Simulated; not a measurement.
# Angle-resolved view of trilayer T-HfS2, part 2 of 4

Wanted: the bands by layer, the work function or ionisation potential, and valence spectra of trilayer T-HfS2. Spin–orbit coupling is left out of the bands unless a step names it.

DFT, PBEsol, plane-wave PAW, default files, scalar-relativistic.

So far, gap on the k-mesh (eV): step 2 (relaxing the atoms) 1.06.

**3. Bands by layer**

The main run: bands along the zone's path, each state's share in the top and middle regions, the DOS and the planar potential.

The input, input.yaml:

```yaml
crystal:
  lattice:
    - [3.6396641799, 0.0, 0.0]
    - [-1.81983209, 3.1520416411, 0.0]
    - [0.0, 0.0, 29.9699311543]
  atoms:
    - { symbol: S, position: [0.3333333333, 0.6666666667, 0.7318423938] }
    - { symbol: Hf, position: [0.0, 0.0, 0.6844615556] }
    - { symbol: S, position: [0.6666666667, 0.3333333333, 0.6371094128] }
    - { symbol: S, position: [0.3333333333, 0.6666666667, 0.5472588999] }
    - { symbol: Hf, position: [0.0, 0.0, 0.5] }
    - { symbol: S, position: [0.6666666667, 0.3333333333, 0.4527411001] }
    - { symbol: S, position: [0.3333333333, 0.6666666667, 0.3628905872] }
    - { symbol: Hf, position: [0.0, 0.0, 0.3155384444] }
    - { symbol: S, position: [0.6666666667, 0.3333333333, 0.2681576062] }
kpoints:
  mp_grid: { grid: [12, 12, 1] }
scf:
  occupations: { method: fermi_dirac, width: 0.02 }
  n_extra_bands: 12
hamiltonian:
  xc: pbesol
  pseudopotentials: { kind: paw }
output:
  forces: true
  write_potential: true
  volumetric_format: []
  dos:
    projected: true
    de: 0.05
    e_range: [-30, 12]
    method: { smearing: { sigma: 0.12, scheme: gaussian } }
  eigenstates:
    kpoints:
      - [0.33333333, 0.33333333, 0.0]
      - [0.31666667, 0.31666667, 0.0]
      - [0.3, 0.3, 0.0]
      - [0.28333333, 0.28333333, 0.0]
      - [0.26666667, 0.26666667, 0.0]
      - [0.25, 0.25, 0.0]
      # [... 40 more points ...]
      - [0.36666667, 0.26666667, 0.0]
      - [0.35, 0.3, 0.0]
    e_range: [-8.0, 6.0]
    unfold:
      supercell_matrix: [[1, 0, 0], [0, 1, 0], [0, 0, 1]]
      layers:
        axis: 3
        edges: [0.134691, 0.339215, 0.428942, 0.571058, 0.660785, 0.865309]
```

On the command line:

```
$ dft run input.yaml --threads 4 --pin off --max-ram 11264MiB --backend cpu --events-out ev --progress --plain --runs-dir out
```

Numbers of over 12 decimals in the logs are rounded to 6 here.

What it wrote:

```text
[...]
Crystal: 9 atoms, lattice volume = 343.826 Å³
Basis set: ecut = 420 eV, 6641 PW (Γ), exchange–correlation on 50×50×432 points (8 copies of the dense FFT grid, shifted against one another)
Bands: 69, of which v1, the nominal top of the filled ones, is band 57 counted from 1 (56 counted from 0)
Symmetry: 12 space group operations
[...]
k-points: 19 of 144
[...]
SCF iter   1: F=—  HF=-52117.626250 eV  |F-HF|=—  |Δ(HF+E_count)|=         —  Δρ=4.36e-3  dr2=1.29e-1  ethr=1.77e-3  ⟨swp⟩=7.6  Hψ=5277  notcnv=0  defer=4
[...]
SCF iter   8: F=-52117.600133 eV  HF=-52117.600133 eV  |F-HF|=3.46e-8  |Δ(HF+E_count)|=   1.00e-6  Δρ=2.35e-6  dr2=2.97e-8  ethr=8.77e-11  ⟨swp⟩=19.0  Hψ=11773  notcnv=0
SCF 1 converged in 8 iterations: F = -52117.600133 eV  dr2 = 2.97e-8
[...]
NSCF: frozen V_eff on 48 k-points
SCF converged after 8 iterations
Free energy (F): -52117.600133 eV
[...]
Internal energy: -52117.600133 eV  (E = F + TS)
E sigma→0 (E₀):  -52117.600133 eV
Fermi energy:    3.211154 eV
[...]
--- Forces (eV/Å), atoms counted from 1 ---
  atom   1  S     -0.00000000     0.00000000     0.07256115
  atom   2  Hf    -0.00000000    -0.00000000     0.08085804
  atom   3  S      0.00000000    -0.00000000     0.02721748
  atom   4  S     -0.00000000     0.00000000     0.00603356
  atom   5  Hf     0.00000000    -0.00000000     0.00000000
  atom   6  S      0.00000000    -0.00000000    -0.00603356
  atom   7  S     -0.00000000     0.00000000    -0.02721748
  atom   8  Hf     0.00000000     0.00000000    -0.08085804
  atom   9  S      0.00000000    -0.00000000    -0.07256115
  max |Σ_I F_I| component: 3.72e-17 eV/Å
--- Band table (eV; the first three rows and the last of 19) ---
  k-point 0: bands = [... 53 lower, 2.4713, 2.5449, 2.5449, 2.6579, 4.4486, 4.4486, 4.4879, 4.4879, ... 8 higher]
  k-point 1: bands = [... 53 lower, 2.1346, 2.2630, 2.3527, 2.6901, 4.4747, 4.5260, 4.5645, 4.7070, ... 8 higher]
  k-point 2: bands = [... 53 lower, 1.8706, 1.9759, 2.1787, 2.5874, 4.3356, 4.3919, 4.4283, 5.2575, ... 8 higher]
  k-point 18: bands = [... 53 lower, 0.7236, 0.8737, 0.8737, 1.0210, 5.0404, 5.1706, 5.2728, 5.9695, ... 8 higher]
```

Elapsed: 18 s, on 4 threads of Arm Neoverse V2, shared host; peak memory 1.2 GiB; 71 s of CPU time.

The column dr2 measures how far the density is from self-consistency, as an energy; F and HF (Harris–Foulkes) agree once it is small.

This step gave:

* free energy: -52117.6001 eV
* Fermi energy: 3.211 eV
* gap on the k-mesh: 1.034 eV
* zero of energy: valence-band maximum
* share of occupied states in no projected shell: 0.0047 of the occupied states in the window
* ionisation potential, upper face: 6.215 eV
* upper vacuum level less the lowest empty level (Kohn–Sham affinity): 5.181 eV
* ionisation potential, lower face: 6.215 eV

A(k,E), total over k along the path and E. Zero: valence-band maximum.

Ten even steps from '0' (0.0 eV⁻¹) to '9' (10.1 eV⁻¹), each cell a mean:
```
000001111100000121000000000000
013444420000000000134688863110
863100023200000134665211136888
223432100243334344200000000011
344456777522223420000000000344
000001112478986442000000024100
000000000000000002344443420000
000000000000000000000011000000
000000000112321100000000000000
000000232359886433210000000000
000134324652124555543333211000
345410243421112311245555544443
985556433000000032122332345689
234665543222222246666778888522
024433455677777643333333322420
874345543221112234433322233478
555554332211111123332000000245
000000000111111110012421234310
000000000000000000000023210000
000000000000000000000000000000
000000000000000000000000000000
000000000000000000000000000000
```
Columns: k along the path (Å⁻¹) from 0 to 2.72; rows upwards: E (eV) from -7.18 to 4.75.

A(k,E), top over k along the path and E. Zero: valence-band maximum.

Ten even steps from '0' (0.01 eV⁻¹) to '9' (2.60 eV⁻¹), each cell a mean:
```
000001111100000121000000000000
013455420000000000135799974110
874100023200000134665311136888
123432100233233344200000000011
444456777531223420000000000344
000001112478996432000000013100
000000000000000002343333320000
000000000000000000000000000000
000000000011211100000000000000
000000122246565322110000000000
000123213442123344433222110000
223310232311111211134444543332
875445322000000021111222234578
123554433222222235555666677421
023323444566666533443223221320
763335544321112234422211123357
333332111112121111232000000133
000000000011111000002321123200
000000000000000000000012100000
000000000000000000000000000000
000000000000000000000000000000
000000000000000000000000000000
```
Columns: k along the path (Å⁻¹) from 0 to 2.72; rows upwards: E (eV) from -7.18 to 4.75.

A(k,E), middle over k along the path and E. Zero: valence-band maximum.

Values in eV⁻¹, 12 rows by 16 columns, each cell a mean:
```
0.14 0.45 0.87 0.75 0.34 0.19 0.07 0.14 0.32 0.27 0.43 0.84 1.24 0.74 0.24 0.13
1.68 1.25 0.64 0.43 0.80 0.70 0.28 0.48 0.90 1.51 1.39 1.03 0.66 1.16 1.63 1.70
0.89 1.03 1.28 1.63 1.71 1.78 1.63 1.67 1.17 0.26 0.08 0.05 0.05 0.12 0.75 0.89
0.05 0.05 0.07 0.09 0.13 0.31 0.90 0.63 0.67 0.84 0.84 0.81 0.80 0.77 0.18 0.05
0.03 0.03 0.04 0.06 0.26 0.46 0.91 0.61 0.39 0.16 0.09 0.09 0.10 0.06 0.03 0.03
0.07 0.13 0.62 0.78 1.04 1.61 1.38 1.62 1.34 1.21 0.84 0.73 0.72 0.43 0.15 0.07
1.60 1.40 1.12 1.24 1.19 0.59 0.36 0.42 0.85 0.71 1.15 1.23 1.06 1.28 1.36 1.62
0.86 1.48 1.57 1.47 1.46 1.52 1.74 1.62 1.46 1.70 1.53 1.67 1.86 1.83 1.73 0.87
2.08 1.37 1.46 1.44 0.87 0.65 0.52 0.58 0.75 1.06 1.07 0.69 0.64 0.75 1.07 2.02
0.56 0.81 0.43 0.25 0.44 0.45 0.42 0.44 0.46 0.46 0.63 0.84 0.69 0.81 0.90 0.59
0.03 0.03 0.03 0.02 0.02 0.03 0.04 0.03 0.03 0.02 0.03 0.08 0.23 0.13 0.05 0.03
0.01 0.01 0.01 0.01 0.01 0.01 0.01 0.01 0.01 0.01 0.01 0.02 0.02 0.02 0.01 0.01
```
Columns: k along the path (Å⁻¹) from 0 to 2.72; rows upwards: E (eV) from -7.18 to 4.75.

Peaks of A(k,E) at the labelled points: for each region the eleven nearest the zero at most, each over 6 % of that point's highest, and the highest may be left out; weight and spread sum the levels within three half widths or 0.3 eV, so near peaks share levels. Peaks of the spectral function, the first 40 of 85 rows:

```csv
point,weight on,E (eV),A (1/eV),weight near the peak,rms spread of levels (eV)
K,total,-3.94,13.92,6,0.087
K,total,-3.84,15.42,8,0.141
K,total,-3.64,10.56,5,0.096
K,total,-2.2,11.11,6,0.134
K,total,-2,14.13,7,0.149
K,total,-1.82,11.45,6,0.124
K,total,2.36,5.761,3,0.095
K,total,2.48,6.785,3,0.095
K,total,3.28,10.5,6,0.117
K,total,3.42,11.78,6,0.117
K,total,3.56,10.71,6,0.117
K,top,-3.82,2.561,1.693,0.159
K,top,-3.64,3.585,1.284,0.096
K,top,-2.2,2.326,1.467,0.126
K,top,-2,3.898,1.608,0.131
K,top,2.48,2.155,0.794,0.082
K,top,3.42,3.801,1.601,0.104
K,middle,-4.26,2.555,0.548,0.032
K,middle,-3.94,5.493,1.945,0.065
K,middle,-2.22,3.691,1.283,0.092
K,middle,-1.82,3.819,1.368,0.096
K,middle,2.36,2.278,0.971,0.116
K,middle,2.58,2.1,0.971,0.116
K,middle,3.28,4.166,1.85,0.139
K,middle,3.56,3.527,1.85,0.139
Γ,total,-4.9,4.137,1,0
Γ,total,-4.38,4.231,1,0
Γ,total,-3.76,4.322,1,0
Γ,total,-2.96,21.19,6,0.029
Γ,total,-1.7,4.22,1,0
Γ,total,-0.86,4.471,1,0
Γ,total,-0.2,15.97,7,0.1
Γ,total,1.8,21.71,6,0.027
Γ,total,2.68,9.223,3,0.052
Γ,top,-4.9,0.597,0.139,0
Γ,top,-4.38,1.345,0.326,0
Γ,top,-3.76,1.016,0.235,0
Γ,top,-2.94,5.216,1.369,0.02
Γ,top,-1.7,0.86,0.203,0
Γ,top,-0.86,1.244,0.292,0
```

The DOS has structure finer than the step of the table below, so its rows give means over 1 eV, whole bins alone (the curve runs from -15.1 to 4.55 eV). Peaks (eV: height): total -12.0: 158; Hf 4f -12.0: 152; S 3p -3.8: 7.34, -3.3: 5.98, -2.8: 10.8, -1.5: 8.47; S 3s -12.2: 8.62, -11.5: 11.3; Hf 5d -2.8: 5.08, 2.0: 5.45, 3.8: 13.3.

* holds the states left over by the projection beside any projected weight of its own. The DOS by E, zero at the valence-band maximum; means over each step; values in states/eV/cell:

```csv
E (eV),total,Hf 4f,S 3p,S 3s,Hf 5d,Hf 6s,Hf 6p*
-14,5.9e-4,0,0,3.5e-4,0,2.3e-4,0
-13,1.52,0.0686,0.0307,0.949,0.0192,0.442,0.00790
-12,48.2,40.9,0.134,5.70,1.00,0.415,0.0600
-11,4.30,1.03,0.0337,2.84,0.314,0.0412,0.0420
-10,0,0,0,0,0,0,0
-9,0,0,0,0,0,0,0
-8,0,0,0,0,0,0,0
-7,0,0,0,0,0,0,0
-6,0,0,3.3e-5,0,1.4e-5,7.6e-6,4.3e-7
-5,2.31,9.1e-4,1.43,0.0601,0.522,0.272,0.0230
-4,7.22,0.00371,5.04,0.250,1.44,0.377,0.110
-3,9.94,0.00475,6.75,0.162,2.72,0.144,0.160
-2,8.85,0.00881,6.84,0.251,1.50,0.0693,0.180
-1,6.67,0.0121,5.87,0.0835,0.563,0.0193,0.124
0,1.01,0.00234,0.947,0.00614,0.0412,4.0e-4,0.0139
1,1.65,2.4e-4,0.345,0.0396,1.14,0.0569,0.0680
2,5.09,0.00147,0.875,0.0476,3.87,0.0844,0.214
3,5.01,0.00191,1.14,0.0258,3.58,0.0561,0.217
4,6.25,9.6e-4,0.664,0.0212,5.11,0.280,0.176
```

This run's widths, added to any smearing of the DOS itself: Gaussian 0.3 eV, Lorentzian 0.05 eV plus 0.08 an eV of depth. Table of intensity by binding energy, zero at the valence-band maximum; values in % of the maximum within 13 eV:

```
binding energy (eV)  21.2 eV  60 eV  150 eV  1486.7 eV  5950 eV
                 -1    0.995  0.690   0.289      0.202    0.284
                  0     8.23   4.24    1.38      0.419    0.698
                  1     48.8   25.0    6.98       1.58     3.65
                  2     65.4   33.7    7.81       2.40     7.46
                  3     77.1   39.0    7.67       2.91     9.96
                  4     49.2   25.3    5.77       2.13     6.93
                  5     18.0   9.56    2.39       1.24     3.40
                  6     2.37   2.07    1.06      0.893     1.20
                  7    0.992   1.78    1.28       1.20     1.39
                  8    0.569   2.31    1.91       1.85     2.06
                  9    0.374   3.86    3.34       3.29     3.62
                 10    0.267   8.70    7.53       7.43     8.29
                 11        -   35.0    28.5       28.0     33.0
                 12        -   98.3    98.7       98.7     98.5
                 13        -   25.2    23.0       22.7     25.2
                 14        -   7.31    6.69       6.63     7.26
                 15        -   3.32    3.07       3.04     3.27
```

Maxima picked by a test of local sharpness, so broad peaks and shoulders can be missing; peaks within 0.45 eV of a curve's cut are left out. Valence peaks, by row:

```
photon energy (eV)  binding energy (eV)  height (% of the maximum within 13 eV)  main shell  its share (%)
              21.2                2.679                                     100        S 3p          53.94
              21.2                1.479                                   63.04        S 3p          77.68
                60                11.93                                     100       Hf 4f          74.37
                60                2.629                                   50.45        S 3p          54.89
                60                1.479                                   32.53        S 3p          76.58
               150                11.93                                     100       Hf 4f          95.12
               150                2.579                                   9.876        S 3p          90.81
               150                1.429                                   8.651        S 3p          93.24
              1487                11.93                                     100       Hf 4f          96.53
              5950                11.93                                     100       Hf 4f           80.2
              5950                2.679                                   12.54       Hf 5d          76.52
```

From the valence-band maximum. Planar mean, electrostatic potential against z:

z (Å), planar mean, electrostatic potential (eV) and a bar from the least value:
```
        0       6.21 ##############################
        1       6.22 ##############################
        2       6.21 ##############################
        3       6.21 ##############################
        4       6.21 ##############################
        5       6.21 ##############################
        6       6.15 ##############################
        7       4.67 ###########################
        8      -4.92 #########
        9      -8.18 ###
       10      -7.59 ####
       11      -4.56 ##########
       12       4.77 ###########################
       13      -0.27 ##################
       14      -6.28 #######
       15      -9.87 
       16      -6.24 #######
       17       0.16 ###################
       18       4.69 ###########################
       19      -4.72 ##########
       20      -7.80 ####
       21      -7.96 ####
       22      -4.78 #########
       23       4.82 ###########################
       24       6.16 ##############################
       25       6.21 ##############################
       26       6.21 ##############################
       27       6.21 ##############################
       28       6.21 ##############################
       29       6.22 ##############################
```

Shapes are the site's partial DOS without matrix elements, which overweights lines from ligand s bands. Intensity against emission energy less the core level's binding energy, zero at the valence-band maximum; read off at these points; values in % of the unpolarised maximum:

| emission energy less the core level's binding energy (eV) | S K-beta | S K-beta, E along x | S K-beta, E along y | S K-beta, E along z | S L2,3 | Hf L-beta5 |
| --- | --- | --- | --- | --- | --- | --- |
| -15.0 | 0.441 | 0.421 | 0.421 | 0.479 | 4.11 | 13.3 |
| -14.0 | 0.614 | 0.561 | 0.561 | 0.722 | 9.56 | 17.7 |
| -13.0 | 1.06 | 0.890 | 0.890 | 1.39 | 34.4 | 22.9 |
| -12.0 | 1.63 | 1.39 | 1.39 | 2.11 | 92.5 | 27.1 |
| -11.0 | 1.37 | 1.23 | 1.23 | 1.64 | 56.3 | 28.0 |
| -10.0 | 1.24 | 1.22 | 1.22 | 1.28 | 12.1 | 27.1 |
| -9.0 | 1.54 | 1.57 | 1.57 | 1.49 | 4.88 | 27.4 |
| -8.0 | 2.21 | 2.28 | 2.28 | 2.06 | 2.66 | 30.8 |
| -7.0 | 3.63 | 3.79 | 3.79 | 3.30 | 1.72 | 38.6 |
| -6.0 | 7.71 | 8.20 | 8.20 | 6.72 | 1.32 | 52.0 |
| -5.0 | 27.1 | 29.2 | 29.2 | 22.9 | 2.35 | 70.8 |
| -4.0 | 63.0 | 65.1 | 65.1 | 58.9 | 5.71 | 90.0 |
| -3.0 | 88.2 | 97.6 | 97.6 | 69.3 | 4.32 | 99.9 |
| -2.7 | 97.8 | 104 | 104 | 84.5 | 4.93 | 99.6 |
| -2.6 | 99.4 | 104 | 104 | 90.6 | 5.45 | 99.1 |
| -2.3 | 98.1 | 95.7 | 95.7 | 103 | 6.96 | 96.7 |
| -2.0 | 93.2 | 89.6 | 89.6 | 100 | 6.60 | 92.8 |
| -1.0 | 77.8 | 70.4 | 70.4 | 92.7 | 2.52 | 73.2 |
| 0.0 | 24.6 | 19.2 | 19.2 | 35.4 | 0.556 | 52.3 |
| 1.0 | 6.21 | 5.56 | 5.56 | 7.49 | 0.296 | 36.3 |

Recipe: projected DOS times atomic cross section and asymmetry factor (linear light, 10° from the polarisation), occupied states only, Fermi edge at 77 K, a Lorentzian width of 0.05 eV growing by 0.08 eV per eV of binding energy, and a resolution of 0.3 eV. Each atom is damped by exp[−depth/(λ cos θ)], θ = 0° from the normal, λ from the universal curve. Curves are cut 10 eV under the photon energy, above any shell that the free atom's threshold puts out of reach, or at the lower edge of the window: 10.4 eV at 21.2 eV, 15.1 eV at 60 eV, 15.1 eV at 150 eV, 15.1 eV at 1486.7 eV and 15.1 eV at 5950 eV. A star in tables and legends marks shells that hold the states left over by the projection (0.5 % of the filled ones), a stand-in for orbitals that the files don't project on. Matrix elements of the solid and inelastic losses aren't modelled, nor non-dipole terms, which matter above 3 keV.

How the area divides among the shells (%):

| shell | 21.2 eV | 60 eV | 150 eV | 1486.7 eV | 5950 eV |
| --- | --- | --- | --- | --- | --- |
| S 3s | 0.0 | 16.6 | 6.0 | 4.3 | 20.8 |
| S 3p | 64.8 | 28.0 | 14.6 | 2.1 | 2.1 |
| Hf 6s | 0.0 | 0.1 | 0.1 | 0.2 | 1.9 |
| Hf 5d | 35.0 | 16.7 | 0.4 | 2.7 | 11.4 |
| Hf 4f | 0.0 | 38.6 | 79.0 | 90.6 | 63.6 |

Regions along c: top from 19.8 to 25.9 Å, middle from 12.9 to 17.1 Å.

States with weight above 0.08 nearest the zero at K of the zone, within the window kept, -5.2 to 4.8 eV (levels that the program groups as degenerate share a row):

```csv
E (eV),"weight, total","weight, top","weight, middle"
-2.32,1.00,0.17,0.44
-2.21,2.00,0.40,0.72
-2.01,2.00,0.63,0.10
-1.97,1.00,0.27,0.02
-1.82,2.00,0.31,0.80
-1.67,1.00,0.13,0.45
2.35,1.00,0.18,0.52
2.48,1.00,0.40,0.00
2.58,1.00,0.22,0.45
3.28,2.00,0.38,0.95
```

States with weight above 0.08 nearest the zero at Γ of the zone, within the window kept, -5.2 to 4.8 eV (levels that the program groups as degenerate share a row):

```
E (eV)  weight, total  weight, top  weight, middle
 -1.70           1.00         0.20            0.30
 -0.87           1.00         0.29            0.07
 -0.33           2.00         0.21            1.15
 -0.22           2.00         0.55            0.00
 -0.14           2.00         0.34            0.73
 -0.03           1.00         0.15            0.40
  1.76           2.00         0.32            1.19
  1.80           2.00         0.80            0.00
  1.82           2.00         0.48            0.79
  2.60           1.00         0.20            0.35
```

States with weight above 0.08 nearest the zero at M of the zone, within the window kept, -5.2 to 4.8 eV (levels that the program groups as degenerate share a row):

```
E (eV)  weight, total  weight, top  weight, middle
 -2.38           1.00         0.10            0.40
 -1.95           1.00         0.25            0.28
 -1.49           1.00         0.15            0.51
 -1.40           1.00         0.29            0.08
 -1.30           1.00         0.29            0.01
 -1.16           1.00         0.15            0.43
 -0.90           1.00         0.16            0.40
  1.03           1.00         0.16            0.52
  1.07           1.00         0.18            0.35
  1.08           1.00         0.33            0.01
```

The largest force component on a free atom is 0.081 eV/Å. The relaxation held a dispersion term that this run leaves out, so the two needn't agree; the term doesn't enter the levels.

[end of part 2 of 4]

[Logs are printed without paths, hosts, clocks, repeated set-up lines and the standing remarks that a program may print on its own settings, such as how far it seeks lower states.]

[Hosts, paths, dates, database ids (printed as entryN), source tags and the programs' standing remarks are cut or masked in the printed files.]

[Maps of the electrostatic potential energy from the program leave out the sawtooth potential of an applied field or a dipole correction, so their vacuum need not be flat; work functions include it.]
